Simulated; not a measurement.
# A T-TaS2 monolayer in a cell of 4 units: does it distort?, part 2 of 3

Does a charge-density wave form in a T-TaS2 monolayer in a cell of 4 units, and how would photoemission show it? Spin–orbit coupling is left out of the bands unless a step names it.

DFT, PBE, plane-wave PAW, default files, scalar-relativistic.

So far, work function, upper face (eV): step 2 (the plain sheet) 5.04; step 3 (relaxation) 5.02.

**4. Unfolding onto the small cell**

The supercell folds the bands of 4 small cells together. Projecting each state on the small cell's wave vectors undoes that and gives the initial-state part of what angle-resolved photoemission maps, without matrix elements.

File input.yaml:

```yaml
crystal:
  lattice:
    - [6.64, 0.0, 0.0]
    - [-3.32, 5.750408682, 0.0]
    - [0.0, 0.0, 18.0483333334]
  atoms:
    - { symbol: S, position: [0.1664673372, 0.3352352041, 0.5855602565] }
    - { symbol: S, position: [0.6664643466, 0.8352285914, 0.5855579001] }
    - { symbol: S, position: [0.6664719116, 0.3352377473, 0.5855601708] }
    - { symbol: S, position: [0.1664641216, 0.8352339599, 0.5855591889] }
    - { symbol: Ta, position: [0.3331311523, 0.6685683892, 0.4993011027] }
    - { symbol: Ta, position: [0.8331328439, 0.1685679407, 0.4993017601] }
    - { symbol: Ta, position: [0.8331329771, 0.6685679818, 0.4992980868] }
    - { symbol: Ta, position: [0.3331355209, 0.1685701947, 0.4993021172] }
    - { symbol: S, position: [0.4997955301, 0.501899798, 0.4130412563] }
    - { symbol: S, position: [-0.0001944405, 0.0019053134, 0.4130423008] }
    - { symbol: S, position: [0.4997987485, 0.001899664, 0.4130434319] }
    - { symbol: S, position: [-0.0002032395, 0.5018961855, 0.4130418179] }
kpoints:
  mp_grid: { grid: [12, 12, 1] }
scf:
  occupations: { method: fermi_dirac, width: 0.02 }
  n_extra_bands: 15
hamiltonian:
  xc: pbe
  pseudopotentials: { kind: paw }
output:
  forces: true
  write_potential: true
  volumetric_format: []
  efg: { contact_densities: true }
  dos:
    projected: true
    de: 0.05
    e_range: [-30, 12]
    method: { smearing: { sigma: 0.15, scheme: gaussian } }
  eigenstates:
    kpoints:
      - [-0.33333333, -0.33333333, 0.0]
      - [-0.375, -0.375, 0.0]
      - [-0.41666667, -0.41666667, 0.0]
      - [-0.45833333, -0.45833333, 0.0]
      - [0.5, 0.5, 0.0]
      - [0.45833333, 0.45833333, 0.0]
      # [... 29 more points ...]
      - [-0.25, 0.5, 0.0]
      - [-0.29166667, -0.41666667, 0.0]
    e_range: [-4.0, 2.5]
    unfold: { supercell_matrix: [[2, 0, 0], [0, 2, 0], [0, 0, 1]] }
```

Command:

```sh
$ dft run input.yaml --threads 4 --pin off --max-ram 12288MiB --backend cpu --events-out ev --progress --plain --runs-dir out
```

Numbers of over 12 decimals in the logs are rounded to 6 here.

The log of the run:

```text
Warning: the atoms were moved onto the symmetric positions of the space group found under crystal.symmetry.tolerance 1.0e-5 (fractional; no operation is sought that the atoms, as they stand in a round, miss by more than twice it, and no atom is moved by as much as it), and the run uses the moved positions. Before a round's move an operation carried an atom to 9.75e-5 Å from where it should land, the largest such dist [...]
[...]
Ta: output.efg is read without spin–orbit coupling, which moves field gradients at and beside such atoms by some per cent and up to a factor of two; PAW files take it under magnetization.noncollinear and magnetization.spin_orbit
[...]
Crystal: 12 atoms, lattice volume = 689.134 Å³
Basis set: ecut = 420 eV, 13357 PW (Γ), exchange–correlation on 90×90×250 points (8 copies of the dense FFT grid, shifted against one another)
Bands: 65, of which v1, the nominal top of the filled ones, is band 50 counted from 1 (49 counted from 0)
Symmetry: 48 space group operations
[...]
k-points: 19 of 144
[...]
SCF iter   1: F=—  HF=-46957.887732 eV  |F-HF|=—  |Δ(HF+E_count)|=         —  Δρ=1.30e-3  dr2=1.71e-2  ethr=1.77e-3  ⟨swp⟩=8.1  Hψ=5509  notcnv=0  defer=20
[...]
SCF iter   6: F=-46957.886306 eV  HF=-46957.886306 eV  |F-HF|=2.71e-8  |Δ(HF+E_count)|=   7.14e-8  Δρ=2.48e-6  dr2=8.90e-8  ethr=1.00e-10  ⟨swp⟩=20.1  Hψ=12372  notcnv=0
SCF 1 converged in 6 iterations: F = -46957.886306 eV  dr2 = 8.90e-8
[...]
SCF converged after 6 iterations
Free energy (F): -46957.886306 eV
[...]
Internal energy: -46957.880016 eV  (E = F + TS)
E sigma→0 (E₀):  -46957.883161 eV
Entropy (-TS):   -0.006290 eV (-0.524 meV/atom)
Fermi energy:    0.148065 eV
[...]
--- Forces (eV/Å), atoms counted from 1 ---
  atom   1  S      0.00000000     0.00000000     0.00810087
  atom   2  S      0.00000000     0.00000000     0.00810087
  atom   3  S      0.00000000     0.00000000     0.00810087
  atom   4  S      0.00000000     0.00000000     0.00810087
  atom   5  Ta     0.00000000    -0.00000000    -0.00000000
  atom   6  Ta    -0.00000000    -0.00000000    -0.00000000
  atom   7  Ta    -0.00000000    -0.00000000    -0.00000000
  atom   8  Ta    -0.00000000     0.00000000    -0.00000000
  atom   9  S     -0.00000000    -0.00000000    -0.00810087
  atom  10  S     -0.00000000    -0.00000000    -0.00810087
  atom  11  S     -0.00000000    -0.00000000    -0.00810087
  atom  12  S     -0.00000000    -0.00000000    -0.00810087
  max |Σ_I F_I| component: 8.67e-18 eV/Å
--- PAW observables at the nuclei: V_zz in 10²¹ V/m², potentials from the cell's mean, atoms counted from 1 ---
  atom   1  S  V_zz =    -1.010209   η = 0.0000   by run symmetry: allowed
            electrostatic potential = -1625.609290 V   contact ρ = 19769.816409 e/Å³
  atom   2  S  V_zz =    -1.010209   η = 0.0000   by run symmetry: allowed
            electrostatic potential = -1625.609290 V   contact ρ = 19769.816409 e/Å³
  atom   3  S  V_zz =    -1.010209   η = 0.0000   by run symmetry: allowed
            electrostatic potential = -1625.609290 V   contact ρ = 19769.816409 e/Å³
  atom   4  S  V_zz =    -1.010209   η = 0.0000   by run symmetry: allowed
            electrostatic potential = -1625.609290 V   contact ρ = 19769.816409 e/Å³
  atom   5  Ta V_zz =   -16.877718   η = 0.0000   by run symmetry: allowed
            electrostatic potential = -14476.019455 V   contact ρ = 8154464.722065 e/Å³
  atom   6  Ta V_zz =   -16.877718   η = 0.0000   by run symmetry: allowed
            electrostatic potential = -14476.019455 V   contact ρ = 8154464.722065 e/Å³
  atom   7  Ta V_zz =   -16.877718   η = 0.0000   by run symmetry: allowed
            electrostatic potential = -14476.019455 V   contact ρ = 8154464.722065 e/Å³
  atom   8  Ta V_zz =   -16.877718   η = 0.0000   by run symmetry: allowed
            electrostatic potential = -14476.019455 V   contact ρ = 8154464.722065 e/Å³
  atom   9  S  V_zz =    -1.010209   η = 0.0000   by run symmetry: allowed
            electrostatic potential = -1625.609290 V   contact ρ = 19769.816409 e/Å³
  atom  10  S  V_zz =    -1.010209   η = 0.0000   by run symmetry: allowed
            electrostatic potential = -1625.609290 V   contact ρ = 19769.816409 e/Å³
  atom  11  S  V_zz =    -1.010209   η = 0.0000   by run symmetry: allowed
            electrostatic potential = -1625.609290 V   contact ρ = 19769.816409 e/Å³
  atom  12  S  V_zz =    -1.010209   η = 0.0000   by run symmetry: allowed
            electrostatic potential = -1625.609290 V   contact ρ = 19769.816409 e/Å³
--- Band table (eV; the first three rows and the last of 19) ---
  k-point 0: bands = [... 46 lower, -1.0431, -1.0431, -1.0431, -0.4506, -0.4506, 0.3566, 0.3566, 0.4158, ... 11 higher]
  k-point 1: bands = [... 46 lower, -1.0238, -0.8262, -0.8262, -0.7301, -0.5971, 0.3677, 0.5087, 0.5575, ... 11 higher]
  k-point 2: bands = [... 46 lower, -1.2904, -0.9700, -0.8788, -0.4653, -0.4653, 0.3074, 0.8066, 0.8267, ... 11 higher]
  k-point 18: bands = [... 46 lower, -1.9079, -1.9079, 0.4646, 0.4646, 0.4646, 0.9186, 0.9186, 0.9186, ... 11 higher]
```

Run time: 30 s. Hardware: 4 threads of Arm Neoverse V2, shared host; peak memory 2.1 GiB.

This step gave:

```
free energy               : -46957.8863 eV
energy at zero smearing   : -46957.8832 eV
smearing term TS          : 0.006290 eV
Fermi energy              : 0.1481 eV
symmetry operations       : 48
DOS at the Fermi level    : 5.767 states/eV/cell
work function, upper face : 5.051 eV
work function, lower face : 5.051 eV
```

A(k,E), total over k along the path and E. Zero: Fermi level.

Ten even steps from '_' (0.0 eV⁻¹) to '@' (6.6 eV⁻¹), each cell a mean:
```
..::__________::____________________..**..____________==--__
--____________..::________________..++::________________====
%%--____________::..____________..++::____________________%%
..++==..__________--__________..++::____________________::..
__..==++--..__......--______..++::______________________..__
______::====--------==::__..==::______________________....__
________..--::......--++--++--________________________::____
____________::------==**@@##--..____________________..______
________________________......::::__________________..______
________________________..______..::______________::________
______________________::**==______..--..________....________
____________________..==::==::______..--::..____::__________
____________________::::__..--..________::------..__________
__________________..::..____..::..__________________________
______________..::----______....----........::::____________
____________::--::....______..::--==--------::::..__________
__________::..__::**--______::--::::--..________..__________
________::..__..::....--..::::::____..--..______::..________
______--..____::::..__..--::____________--------====::______
__..--..____--==::______________--________......__--::--..__
----..____==++..________________..::..______________....----
@@++--..--==____::----==++==------++------::......__--::++@@
```
Columns: k along the path (Å⁻¹) from 0 to 2.99; rows upwards: E (eV) from -3.7 to 2.2.

Peaks of A(k,E) at the labelled points: for each region the eleven nearest the zero at most, each over 6 % of that point's highest, and the highest may be left out; weight and spread sum the levels within three half widths or 0.3 eV, so near peaks share levels. Peaks of the spectral function:

```tsv
point	weight on	E (eV)	A (1/eV)	weight near the peak	rms spread of levels (eV)
K	total	-3.62	8.887	3	0.069
K	total	1.62	11.87	3	0.005
Γ	total	-3.68	7.995	2	0
Γ	total	-2.72	4.046	1	0
Γ	total	-0.6	8.077	2	0
Γ	total	0.22	10.81	3	0.028
M	total	-2.82	4.022	1	0
M	total	-1.84	4.049	1	0
M	total	-1.2	4.006	1	0
```

The DOS has structure finer than the step of the table below, so its rows give means over 1 eV, whole bins alone (the curve runs from -16.6 to 3.48 eV). Peaks (eV: height): total -13.2: 19.1, -5.1: 17.1, -4.2: 14.0, -3.8: 20.2; S 3p -5.0: 12.4, -4.2: 8.93, -3.8: 13.2, -2.8: 11.1; Ta 5d -4.2: 3.97, -3.7: 6.23, 0.2: 5.03, 3.0: 7.19; S 3s -13.2: 15.2; Ta 6p* -5.1: 0.413, -3.8: 0.315, -2.8: 0.352.

* holds the states left over by the projection beside any projected weight of its own. DOS against E, zero at the Fermi level; means over each step; values in states/eV/cell:

```tsv
E (eV)	total	S 3p	Ta 5d	S 3s	Ta 6p*	Ta 6s
-16	0	0	0	0	0	0
-15	0.523	0.0120	3.0e-4	0.305	0.00115	0.205
-14	2.67	0.0928	0.0751	1.79	0.0202	0.688
-13	12.4	0.211	1.60	10.1	0.106	0.366
-12	0.391	0.00606	0.0161	0.360	0.00489	0.00258
-11	0	0	0	0	0	0
-10	0	0	0	0	0	0
-9	0	0	0	0	0	0
-8	0	0	0	0	0	0
-7	0.896	0.509	0.245	0.0145	0.0112	0.116
-6	5.47	3.15	1.41	0.301	0.0762	0.535
-5	10.3	7.00	2.48	0.289	0.231	0.271
-4	14.2	9.06	4.28	0.500	0.246	0.127
-3	9.42	7.26	1.61	0.253	0.225	0.0684
-2	6.90	5.75	0.880	0.0936	0.150	0.0236
-1	2.75	1.24	1.38	0.0441	0.0634	0.0197
0	5.11	1.52	3.38	0.0384	0.153	0.0187
1	5.93	2.03	3.67	0.0107	0.183	0.0412
2	5.96	1.21	4.43	0.0174	0.192	0.113
```

Sums over each group's atoms; a table of it gives point samples, which can step over narrow peaks. The DOS of the group by E, zero at the Fermi level; values in states/eV:

```tsv
E (eV)	layer 1: S 3p	layer 3: S 3p	layer 2: Ta 5d	layer 1: S 3s	layer 3: S 3s	layer 2: Ta 6s
-16	0	0	0	0	0	0
-15	6.9e-4	6.9e-4	0	0.0203	0.0203	0.0294
-14	0.0452	0.0452	0.0304	0.796	0.796	0.685
-13	0.120	0.120	2.28	5.96	5.96	0.337
-12	1.3e-5	1.3e-5	3.6e-5	8.0e-4	8.0e-4	5.3e-6
-11	0	0	0	0	0	0
-10	0	0	0	0	0	0
-9	0	0	0	0	0	0
-8	0	0	0	0	0	0
-7	0.0502	0.0502	0.0493	8.5e-4	8.5e-4	0.0240
-6	1.72	1.72	1.52	0.158	0.158	0.599
-5	5.47	5.47	3.10	0.192	0.192	0.373
-4	4.25	4.25	3.56	0.269	0.269	0.117
-3	3.88	3.88	1.32	0.137	0.137	0.0871
-2	3.62	3.62	0.955	0.0378	0.0378	0.0244
-1	0.687	0.687	1.63	0.0301	0.0301	0.0245
0	0.851	0.851	3.96	0.0242	0.0242	0.0201
1	1.20	1.20	3.97	0.00558	0.00558	0.0369
2	0.603	0.603	4.38	0.00894	0.00894	0.113
3	0.354	0.354	6.67	0.00941	0.00941	0.464
```

This run's widths, added to any smearing of the DOS itself: Gaussian 0.2 eV, Lorentzian 0.1 eV plus 0.03 an eV of depth. Intensity against binding energy, zero at the Fermi level; values in % of the maximum within 13 eV:

```tsv
binding energy (eV)	21.2 eV	100 eV	1253.6 eV	1486.7 eV	5414.7 eV
-1	0.818	0.759	0.810	0.804	0.667
0	26.4	12.8	22.9	23.5	21.3
1	26.6	17.6	23.7	23.9	20.7
2	35.0	57.2	33.9	31.6	19.3
3	45.0	66.4	44.5	42.1	28.5
4	81.2	85.6	77.9	76.3	59.6
5	64.7	78.0	62.5	60.5	45.5
6	31.1	33.8	32.0	31.4	26.5
7	5.42	5.81	5.61	5.53	4.73
8	1.05	1.45	1.50	1.48	1.29
9	0.542	1.07	1.25	1.24	1.14
10	0.341	1.21	1.60	1.59	1.54
11	0.238	2.13	3.08	3.07	3.05
12	-	8.49	12.7	12.7	12.7
13	-	66.0	102	102	103
14	-	17.9	26.9	26.9	28.5
15	-	4.31	6.45	6.46	6.99
16	-	1.24	1.84	1.83	1.90
```

Maxima picked by a test of local sharpness, so broad peaks and shoulders can be missing; peaks within 0.45 eV of a curve's cut are left out. Valence peaks, by row:

```tsv
photon energy (eV)	binding energy (eV)	height (% of the maximum within 13 eV)	main shell	its share (%)
21.2	5.1	67.66	Ta 5d	61.08
21.2	3.75	100	Ta 5d	69.12
21.2	2.85	47.13	S 3p	56.36
21.2	0.2	41.25	Ta 5d	89.38
100	13.1	67.81	S 3s	90
100	5.05	80.7	S 3p	84.58
100	3.75	100	S 3p	79.68
100	2.8	76.47	S 3p	90.9
100	0.25	20.39	S 3p	55.38
1254	13.1	105.5	S 3s	82.01
1254	5.1	65.33	Ta 5d	52.84
1254	3.75	94.29	Ta 5d	61.22
1254	2.85	47.18	S 3p	56.57
1254	0.2	35.76	Ta 5d	86.09
1487	13.1	105.6	S 3s	81.23
1487	5.1	63.29	Ta 5d	57.16
1487	3.75	92.64	Ta 5d	65.29
1487	2.85	44.2	S 3p	51.77
1487	0.2	36.62	Ta 5d	88.08
5415	13.1	105.7	S 3s	80.94
5415	5.1	47.88	Ta 5d	72.9
5415	3.75	72.91	Ta 5d	80.04
5415	0.2	33.13	Ta 5d	93.95
```

From the Fermi level. Table of planar mean, electrostatic potential by z:

```tsv
z (Å)	planar mean, electrostatic potential (eV)
0	5.05
1	5.05
2	5.05
3	5.05
4	5.05
5	5.03
6	4.59
7	-4.03
8	-7.17
9	-17.0
10	-7.10
11	-4.38
12	4.56
13	5.03
14	5.05
15	5.05
16	5.05
17	5.05
```

The intensity has structure finer than the step of the table below, so its rows give means over 1 eV, whole bins alone (the curve runs from -16.6 to 1.38 eV). Peaks (eV: height): S K-beta -3.8: 99.9; S K-beta, E along x -5.0: 86.7, -3.7: 98.8; S K-beta, E along y -5.0: 86.7, -3.7: 98.8; S K-beta, E along z -4.1: 113, -2.7: 112; S L2,3 -13.1: 99.6.

Shapes are the site's partial DOS without matrix elements, which overweights lines from ligand s bands. Table of intensity by emission energy less the core level's binding energy, zero at the Fermi level; means over each step; values in % of the unpolarised maximum:

```tsv
emission energy less the core level's binding energy (eV)	S K-beta	S K-beta, E along x	S K-beta, E along y	S K-beta, E along z	S L2,3	Ta L-beta5
-16	0.462	0.437	0.437	0.512	1.59	12.4
-15	0.782	0.689	0.689	0.967	6.75	16.5
-14	1.58	1.42	1.42	1.90	28.8	21.3
-13	2.16	1.92	1.92	2.63	81.9	24.5
-12	1.33	1.21	1.21	1.56	16.3	24.8
-11	1.23	1.22	1.22	1.26	2.63	24.6
-10	1.61	1.63	1.63	1.57	1.13	26.5
-9	2.45	2.53	2.53	2.29	0.654	32.0
-8	4.58	4.88	4.88	3.98	0.463	42.1
-7	14.5	16.5	16.5	10.4	0.670	57.4
-6	42.4	44.7	44.7	37.9	3.36	76.2
-5	76.7	78.3	78.3	73.6	3.61	92.5
-4	92.9	87.3	87.3	104	5.29	99.4
-3	88.3	83.6	83.6	97.7	3.12	94.2
-2	65.8	63.2	63.2	71.0	1.28	82.6
-1	25.0	25.9	25.9	23.0	0.622	70.2
0	12.4	11.2	11.2	13.8	0.348	56.5
```

Window up to 3.5 eV. Shell moments, by row:

```tsv
element	shell	occupied states an atom	centre of occupied part (eV)	rms width of occupied part (eV)	centre up to the window's top (eV)	rms width up to the window's top (eV)
S	3s	1.76	-12.2	2.859	-12.04	3.244
S	3p	4.374	-3.781	1.707	-3.085	2.435
Ta	6s	0.6084	-9.716	4.419	-7.929	5.944
Ta	6p*	0.2996	-4.555	3.38	-1.788	4.261
Ta	5d	3.847	-4.541	3.463	-1.318	4.105
```

Shapes are the site's partial DOS without matrix elements, which overweights lines from ligand s bands. Emission peaks, by row:

```tsv
line	energy (eV)	height (%)
S K-beta	-5	81.98
S K-beta	-3.8	100
S K-beta	-2.8	90.67
S K-beta, E along x	-5.05	86.75
S K-beta, E along x	-3.7	99.07
S K-beta, E along y	-5.05	86.75
S K-beta, E along y	-3.7	99.07
S K-beta, E along z	-4.1	112.9
S K-beta, E along z	-2.7	112.5
S L2,3	-13.1	100
S L2,3	-3.85	6.412
Ta L-beta5	-3.95	100
```

The spectra weight each projected shell by its atomic cross section (Dirac–Hartree–Slater) and angular factor, for unpolarised light with the analyser at 54.7° from the beam. Broadening, on top of any smearing of the DOS itself: a Gaussian of 0.2 eV and a Lorentzian of 0.1 eV plus 0.03 times the binding energy (full widths), Fermi edge at 300 K. Each atom is damped by exp[−depth/(λ cos θ)], θ = 30° from the normal, λ from the universal curve. The files freeze Ta 4f, so the spectra stop above those lines. Curves are cut 10 eV under the photon energy, above any shell that the free atom's threshold puts out of reach, or at the lower edge of the window: 11.2 eV at 21.2 eV, 16.6 eV at 100 eV, 16.6 eV at 1253.6 eV, 16.6 eV at 1486.7 eV and 16.6 eV at 5414.7 eV. A star in tables and legends marks shells that hold the states left over by the projection (1.1 % of the filled ones), a stand-in for orbitals that the files don't project on. Dipole terms alone, which is rough above 3 keV; no background, satellites or final-state effects.

Share of each shell in the spectrum's area (%), by photon energy:

```tsv
shell	21.2 eV	100 eV	1253.6 eV	1486.7 eV	5414.7 eV
S 3s	0.0	23.4	32.4	32.7	37.9
S 3p	34.8	64.0	24.3	21.1	7.7
Ta 6s	0.0	0.3	1.2	1.3	3.6
Ta 5d	65.0	12.2	41.9	44.7	50.1
```

Cross sections used, in Mb an electron:

```tsv
shell	21.2 eV	100 eV	1253.6 eV	1486.7 eV	5414.7 eV
S 3s	-	0.12	0.0014	9.8e-4	4.3e-5
S 3p	1.1	0.13	4.3e-4	2.5e-4	3.5e-6
Ta 6s	0.025	0.0085	3.0e-4	2.3e-4	2.4e-5
Ta 5d	5.2	0.059	0.0017	0.0012	5.2e-5
```

States with weight above 0.08 nearest the zero at K of the zone, within the window kept, -4.0 to 2.5 eV (levels that the program groups as degenerate share a row):

```tsv
E (eV)	weight, total
-3.63	2.00
-3.48	1.00
1.62	1.00
1.63	2.00
```

States with weight above 0.08 nearest the zero at Γ of the zone, within the window kept, -4.0 to 2.5 eV (levels that the program groups as degenerate share a row):

```tsv
E (eV)	weight, total
-3.68	2.00
-2.72	1.00
-0.60	2.00
0.21	2.00
0.27	1.00
```

States with weight above 0.08 nearest the zero at M of the zone, within the window kept, -4.0 to 2.5 eV (levels that the program groups as degenerate share a row):

```tsv
E (eV)	weight, total
-3.79	1.00
-2.83	1.00
-1.83	1.00
-1.19	1.00
```

The largest force component on a free atom is 0.008 eV/Å, so the atoms are at rest for these settings too. The work function differs by 0.03 eV from that of the relaxation's coarser mesh, a measure of the mesh error. At the Fermi level the DOS is 5.77 states/eV a cell, and on the broadened curves Ta 5d holds 67 % of the total there.

[end of part 2 of 3]

[Logs are printed without paths, hosts, clocks, repeated set-up lines and the standing remarks that a program may print on its own settings, such as how far it seeks lower states.]

[Hosts, paths, dates, database ids (printed as entryN), source tags and the programs' standing remarks are cut or masked in the printed files.]

[Maps of the electrostatic potential energy from the program leave out the sawtooth potential of an applied field or a dipole correction, so their vacuum need not be flat; work functions include it.]
